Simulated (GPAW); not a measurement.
# Cost against accuracy in the optics of HfMoC2

Aim: to see which settings the spectrum of HfMoC2 depends on, and what each costs.

Main program and level: GPAW 26.7.0; DFT, revPBE, plane-wave PAW (GPAW data sets), scalar-relativistic, RPA, optical limit.

Report form: the programs' logs are mostly left out.

### 1. Starting point

Symmetry: P4/mmm, No. 123, tetragonal system. Conventional cell: a = 3.191 Å, b = 3.191 Å, c = 4.485 Å, α = 90.00°, β = 90.00°, γ = 90.00°. Hf has 6 C at 2.24 to 2.26 Å nearest. Nearest to Mo lie 6 C at 2.24 to 2.26 Å. C has 2 Mo at 2.24 Å and 4 Hf at 2.26 Å nearest. C has 2 Hf at 2.24 Å and 4 Mo at 2.26 Å nearest. Farther neighbours are not listed.

### 2. Ground state

First the ground state: is it a metal or has it a gap?

This step: DFT, revPBE, plane-wave PAW (GPAW data sets), scalar-relativistic, ground state (GPAW 26.7.0).

gs.py

```python
from ase import Atoms
from ase.dft.bandgap import bandgap
from gpaw import GPAW, PW, FermiDirac

atoms = Atoms(['Hf', 'Mo', 'C', 'C'],
              cell=[[3.191423000000, 0.000000000000, 0.000000000000],
                    [0.000000000000, 3.191423000000, 0.000000000000],
                    [0.000000000000, 0.000000000000, 4.485164000000]],
              scaled_positions=[[0.000000000000, 0.000000000000, 0.000000000000],
                                [0.500000000000, 0.500000000000, 0.500000000000],
                                [0.500000000000, 0.500000000000, 0.000000000000],
                                [0.000000000000, 0.000000000000, 0.500000000000]],
              pbc=[True, True, True])
atoms.calc = GPAW(mode=PW(450), xc='revPBE', kpts={'size': (7, 7, 5), 'gamma': True},
                  occupations=FermiDirac(0.05), maxiter=150, txt='gs.txt')
print('energy (eV)', atoms.get_potential_energy())
print('Fermi level (eV)', atoms.calc.get_fermi_level())
print('valence electrons', atoms.calc.get_number_of_electrons())
print('gap (eV)', bandgap(atoms.calc, output=None)[0])
print('direct gap (eV)', bandgap(atoms.calc, direct=True, output=None)[0])
atoms.calc.write('gs.gpw')
```

On the command line:

```console
$ OMP_NUM_THREADS=1 python gs.py
```

It took 16 s on 1 thread of Intel Xeon Platinum 8259CL at 2.50GHz (Skylake/Cascade Lake), shared host; peak memory 0.16 GiB.

This step gave:

```
energy       : -36.92 eV
Fermi energy : 12.79 eV
electrons    : 34
```

There are states at the Fermi level within the smearing, so the occupations stay smeared and the carriers get a Drude term.

### 3. Bands for the response

At the fixed density, many empty bands are solved on the mesh of the response, since the spectrum sums over them.

This step: DFT, revPBE, plane-wave PAW (GPAW data sets), scalar-relativistic, bands at fixed density (GPAW 26.7.0).

nscf.py

```python
from ase.dft.bandgap import bandgap
from gpaw import GPAW, FermiDirac

calc = GPAW('gs.gpw').fixed_density(kpts={'size': (10, 10, 8), 'gamma': True}, nbands=47, convergence={'bands': 41},
                                    occupations=FermiDirac(0.05), txt='nscf.txt')
print('gap (eV)', bandgap(calc, output=None)[0])
print('direct gap (eV)', bandgap(calc, direct=True, output=None)[0])
print('top band over the Fermi level (eV)', min(calc.get_eigenvalues(kpt=k)[40] for k in range(len(calc.get_ibz_k_points()))) - calc.get_fermi_level())
calc.write('full.gpw', mode='all')
```

On the command line:

```console
$ OMP_NUM_THREADS=1 python nscf.py
```

The job ended after 93 s (1 thread; peak memory 0.27 GiB).

### 4. Dielectric function, RPA

Transitions between filled and empty bands, summed over the zone, give the optical response, so mesh, band count and broadening shape it.

The induced potential is part of this response.

This step: DFT, revPBE, plane-wave PAW (GPAW data sets), scalar-relativistic, RPA, optical limit (GPAW 26.7.0).

df.py

```python
from gpaw.response.df import DielectricFunction

df = DielectricFunction('full.gpw', frequencies={'type': 'nonlinear', 'domega0': 0.03, 'omega2': 8},
                        ecut=30,
                        eta=0.1,
                        nbands=41,
                        rate=0.2,
                        txt='df.txt')
for direction in ['x', 'z']:
    df.get_dielectric_function(xc='RPA', direction=direction, filename=f'df_{direction}.csv')
```

On the command line:

```console
$ OMP_NUM_THREADS=1 python df.py
```

The job ended after 21 s (1 thread; peak memory 0.3 GiB).

The Im ε has structure finer than the step of the table below, so its rows give means over 1 eV, whole bins alone (the curve runs from 0.619 to 24.5 eV). Peaks (eV: height): E ∥ x 1.7: 22.5, 4.4: 13.0; E ∥ z 1.7: 11.9, 2.8: 17.7, 3.6: 15.3, 4.3: 14.5, 5.0: 12.5, 8.1: 9.53, 11.3: 6.20.

Sum at mesh points, not converged in k. The Im ε by photon energy; means over each step:

```tsv
photon energy (eV)	E ∥ x	E ∥ z
2	16.8	10.5
3	9.30	13.6
4	10.8	12.9
5	10.3	10.2
6	8.59	6.22
7	6.70	5.73
8	6.62	7.35
9	4.70	4.26
10	3.83	2.89
11	3.75	4.07
12	3.67	4.49
13	2.68	2.57
14	1.89	1.78
15	1.57	1.42
16	1.13	1.17
17	1.18	1.17
18	1.25	1.10
19	1.04	1.06
20	0.901	0.911
21	0.712	0.813
22	0.484	0.653
23	0.456	0.499
24	0.544	0.513
```

### 5. Broadening, 0.02 eV

The broadening is typed; it stands in for lifetimes and for the finite mesh, and it sets peak heights.

df.py

```python
from gpaw.response.df import DielectricFunction

df = DielectricFunction('full.gpw', frequencies={'type': 'nonlinear', 'domega0': 0.03, 'omega2': 8},
                        ecut=30,
                        eta=0.02,
                        nbands=41,
                        rate=0.2,
                        txt='df.txt')
for direction in ['x']:
    df.get_dielectric_function(xc='RPA', direction=direction, filename=f'df_{direction}.csv')
```

On the command line:

```console
$ OMP_NUM_THREADS=1 python df.py
```

Wall time 22 s (1 thread); peak memory 0.3 GiB.

The Im ε has structure finer than the step of the table below, so its rows give means over 1 eV, whole bins alone (the curve runs from 0.619 to 24.5 eV). Peaks (eV: height): base run 1.7: 22.5, 4.4: 13.0; broadening, 0.02 eV 0.9: 64.0, 1.2: 35.6, 1.7: 36.0, 2.6: 20.3, 4.3: 17.4.

The runs together. Im ε against photon energy; means over each step:

```tsv
photon energy (eV)	base run	broadening, 0.02 eV
2	16.8	17.5
3	9.30	9.06
4	10.8	11.3
5	10.3	10.4
6	8.59	8.76
7	6.70	6.61
8	6.62	6.81
9	4.70	4.59
10	3.83	3.81
11	3.75	3.72
12	3.67	3.77
13	2.68	2.68
14	1.89	1.87
15	1.57	1.57
16	1.13	1.09
17	1.18	1.16
18	1.25	1.26
19	1.04	1.03
20	0.901	0.897
21	0.712	0.708
22	0.484	0.467
23	0.456	0.441
24	0.544	0.550
```

### 6. Another setting tried

In this try the input is made faulty on purpose, to show what that does.

df.py, as its differences from that of step 5:

```diff
@@ -4,3 +4,3 @@
                         ecut=30,
-                        eta=0.02,
+                        eta=2.0,
                         nbands=41,
```

On the command line:

```console
$ OMP_NUM_THREADS=1 python df.py
```

Run time: 23 s. Hardware: 1 thread; peak memory 0.29 GiB.

The run finished. A setting was moved off its sound value on purpose, so it serves as a test and not as the result.

The fault put into the input: a broadening of electronvolts.

The cure is to go back to the base run's input.

The runs together. Table of Im ε by photon energy; read off at these points:

```tsv
photon energy (eV)	sound run	this run
1.00	35.8	16.3
1.50	19.1	9.28
1.70	22.5	8.48
2.00	15.4	7.86
2.50	13.4	7.42
3.00	8.20	7.21
3.50	9.20	7.08
4.00	10.1	7.00
4.38	13.0	6.94
4.50	11.3	6.91
5.00	9.74	6.77
5.50	11.7	6.55
6.00	8.23	6.28
6.50	6.26	5.98
7.00	7.89	5.67
7.50	6.31	5.36
8.00	6.16	5.06
8.50	5.84	4.74
9.00	4.48	4.43
9.50	4.18	4.14
10.00	3.50	3.87
10.50	3.43	3.64
11.00	4.24	3.43
11.50	4.10	3.23
12.00	3.50	3.02
12.50	3.07	2.80
13.00	2.81	2.58
13.50	2.01	2.37
14.00	1.88	2.17
14.50	1.72	1.99
15.00	1.61	1.83
15.50	1.34	1.69
16.00	1.05	1.57
16.50	1.04	1.47
17.00	1.21	1.39
17.50	1.33	1.32
18.00	1.23	1.25
18.50	1.10	1.18
19.00	0.989	1.11
19.50	1.07	1.04
20.00	0.903	0.976
20.50	0.801	0.908
21.00	0.737	0.844
21.50	0.577	0.784
22.00	0.471	0.730
22.50	0.377	0.685
23.00	0.478	0.647
23.50	0.530	0.614
24.00	0.526	0.583
24.50	0.555	0.552
```

### 7. Local-field cutoff, 15 eV

Local fields come from the short-wavelength part of the response; the cutoff sets how many plane waves describe it.

df.py

```python
from gpaw.response.df import DielectricFunction

df = DielectricFunction('full.gpw', frequencies={'type': 'nonlinear', 'domega0': 0.03, 'omega2': 8},
                        ecut=15,
                        eta=0.1,
                        nbands=41,
                        rate=0.2,
                        txt='df.txt')
for direction in ['z']:
    df.get_dielectric_function(xc='RPA', direction=direction, filename=f'df_{direction}.csv')
```

On the command line:

```console
$ OMP_NUM_THREADS=1 python df.py
```

Run time: 22 s. Hardware: 1 thread; peak memory 0.29 GiB.

The local-field cutoff is low, so local fields may not be converged.

The Im ε has structure finer than the step of the table below, so its rows give means over 0.5 eV, whole bins alone (the curve runs from 0.619 to 24.5 eV). Peaks (eV: height): base run 1.73: 11.9, 2.82: 17.7, 3.59: 15.3, 4.33: 14.5, 5.03: 12.5, 8.09: 9.53, 11.33: 6.20; local-field cutoff, 15 eV 1.73: 11.8, 2.82: 17.7, 3.59: 15.3, 4.33: 14.5, 5.03: 12.5, 8.09: 9.30, 11.33: 6.24.

The runs together. Im ε against photon energy; means over each step:

```tsv
photon energy (eV)	base run	local-field cutoff, 15 eV
1.0	16.5	16.5
1.5	9.66	9.65
2.0	10.6	10.6
2.5	11.7	11.7
3.0	14.1	14.1
3.5	13.8	13.8
4.0	11.8	11.7
4.5	11.9	11.9
5.0	11.0	11.0
5.5	7.57	7.55
6.0	5.95	5.93
6.5	6.46	6.38
7.0	5.92	5.81
7.5	5.15	5.04
8.0	8.03	7.82
8.5	6.62	6.54
9.0	4.08	4.04
9.5	3.12	3.12
10.0	2.80	2.77
10.5	2.83	2.79
11.0	3.83	3.80
11.5	5.61	5.77
12.0	4.67	4.88
12.5	3.33	3.59
13.0	2.56	2.75
13.5	1.93	2.05
14.0	1.81	1.92
14.5	1.62	1.75
15.0	1.28	1.46
15.5	1.42	1.58
16.0	1.13	1.25
16.5	1.10	1.18
17.0	1.20	1.33
17.5	1.18	1.24
18.0	1.06	1.13
18.5	1.12	1.12
19.0	1.05	0.950
19.5	0.992	0.868
20.0	0.866	0.798
20.5	0.920	0.820
21.0	0.823	0.738
21.5	0.669	0.621
22.0	0.678	0.684
22.5	0.571	0.562
23.0	0.497	0.488
23.5	0.486	0.513
24.0	0.518	0.584
```

### 8. Fewer bands

Against step 4, at the same geometry, the band count changes.

How many empty bands does the window need?

df.py

```python
from gpaw.response.df import DielectricFunction

df = DielectricFunction('full.gpw', frequencies={'type': 'nonlinear', 'domega0': 0.03, 'omega2': 8},
                        ecut=30,
                        eta=0.1,
                        nbands=25,
                        rate=0.2,
                        txt='df.txt')
for direction in ['x']:
    df.get_dielectric_function(xc='RPA', direction=direction, filename=f'df_{direction}.csv')
```

On the command line:

```console
$ OMP_NUM_THREADS=1 python df.py
```

Elapsed: 14 s, on 1 thread; peak memory 0.29 GiB.

The runs together. Im ε against photon energy; read off at these points:

```tsv
photon energy (eV)	base run	fewer bands
1.00	35.8	35.7
1.50	19.1	19.1
1.70	22.5	22.5
2.00	15.4	15.4
2.50	13.4	13.4
3.00	8.20	8.23
3.50	9.20	9.22
4.00	10.1	10.2
4.38	13.0	13.0
4.50	11.3	11.2
5.00	9.74	9.66
5.50	11.7	11.6
6.00	8.23	8.16
6.50	6.26	6.21
7.00	7.89	7.81
7.50	6.31	6.25
8.00	6.16	6.05
8.50	5.84	5.60
9.00	4.48	3.84
9.50	4.18	3.16
10.00	3.50	2.32
10.50	3.43	2.36
11.00	4.24	3.09
11.50	4.10	3.15
12.00	3.50	2.27
12.50	3.07	-
13.00	2.81	-
13.50	2.01	-
14.00	1.88	-
14.50	1.72	-
15.00	1.61	-
15.50	1.34	-
16.00	1.05	-
16.50	1.04	-
17.00	1.21	-
17.50	1.33	-
18.00	1.23	-
18.50	1.10	-
19.00	0.989	-
19.50	1.07	-
20.00	0.903	-
20.50	0.801	-
21.00	0.737	-
21.50	0.577	-
22.00	0.471	-
22.50	0.377	-
23.00	0.478	-
23.50	0.530	-
24.00	0.526	-
24.50	0.555	-
```

### 9. Summary of results

In words: The carriers' damping of 0.2 eV is typed, not computed; it shapes the response at the lowest energies. Spin-orbit coupling is left out although heavy atoms are present. The curves end at 25 eV, about where the summed bands run out. In this version of GPAW the matrix elements of the optical limit are incomplete, which can lower ε − 1 by up to a tenth where first-row anions or d states rule, and shift it by more in d metals. GPAW's carrier term has the form −ωp²/(ω + i·rate)², which damps like twice the rate and fails at low energy, so the curves leave the lowest energies out. In the base run the sum runs over mesh points 0.20 Å⁻¹ apart with no interpolation, so peaks are partly noise of the mesh, and the Drude plasma energy, a sum over the Fermi surface, isn't converged.

[Machine, clock and banner lines and Python warnings are left out of the logs.]

[Logs are printed without paths, hosts, clocks, repeated set-up lines and the standing remarks that a program may print on its own settings, such as how far it seeks lower states.]

[Hosts, paths, dates, database ids (printed as entryN), source tags and the programs' standing remarks are cut or masked in the printed files.]
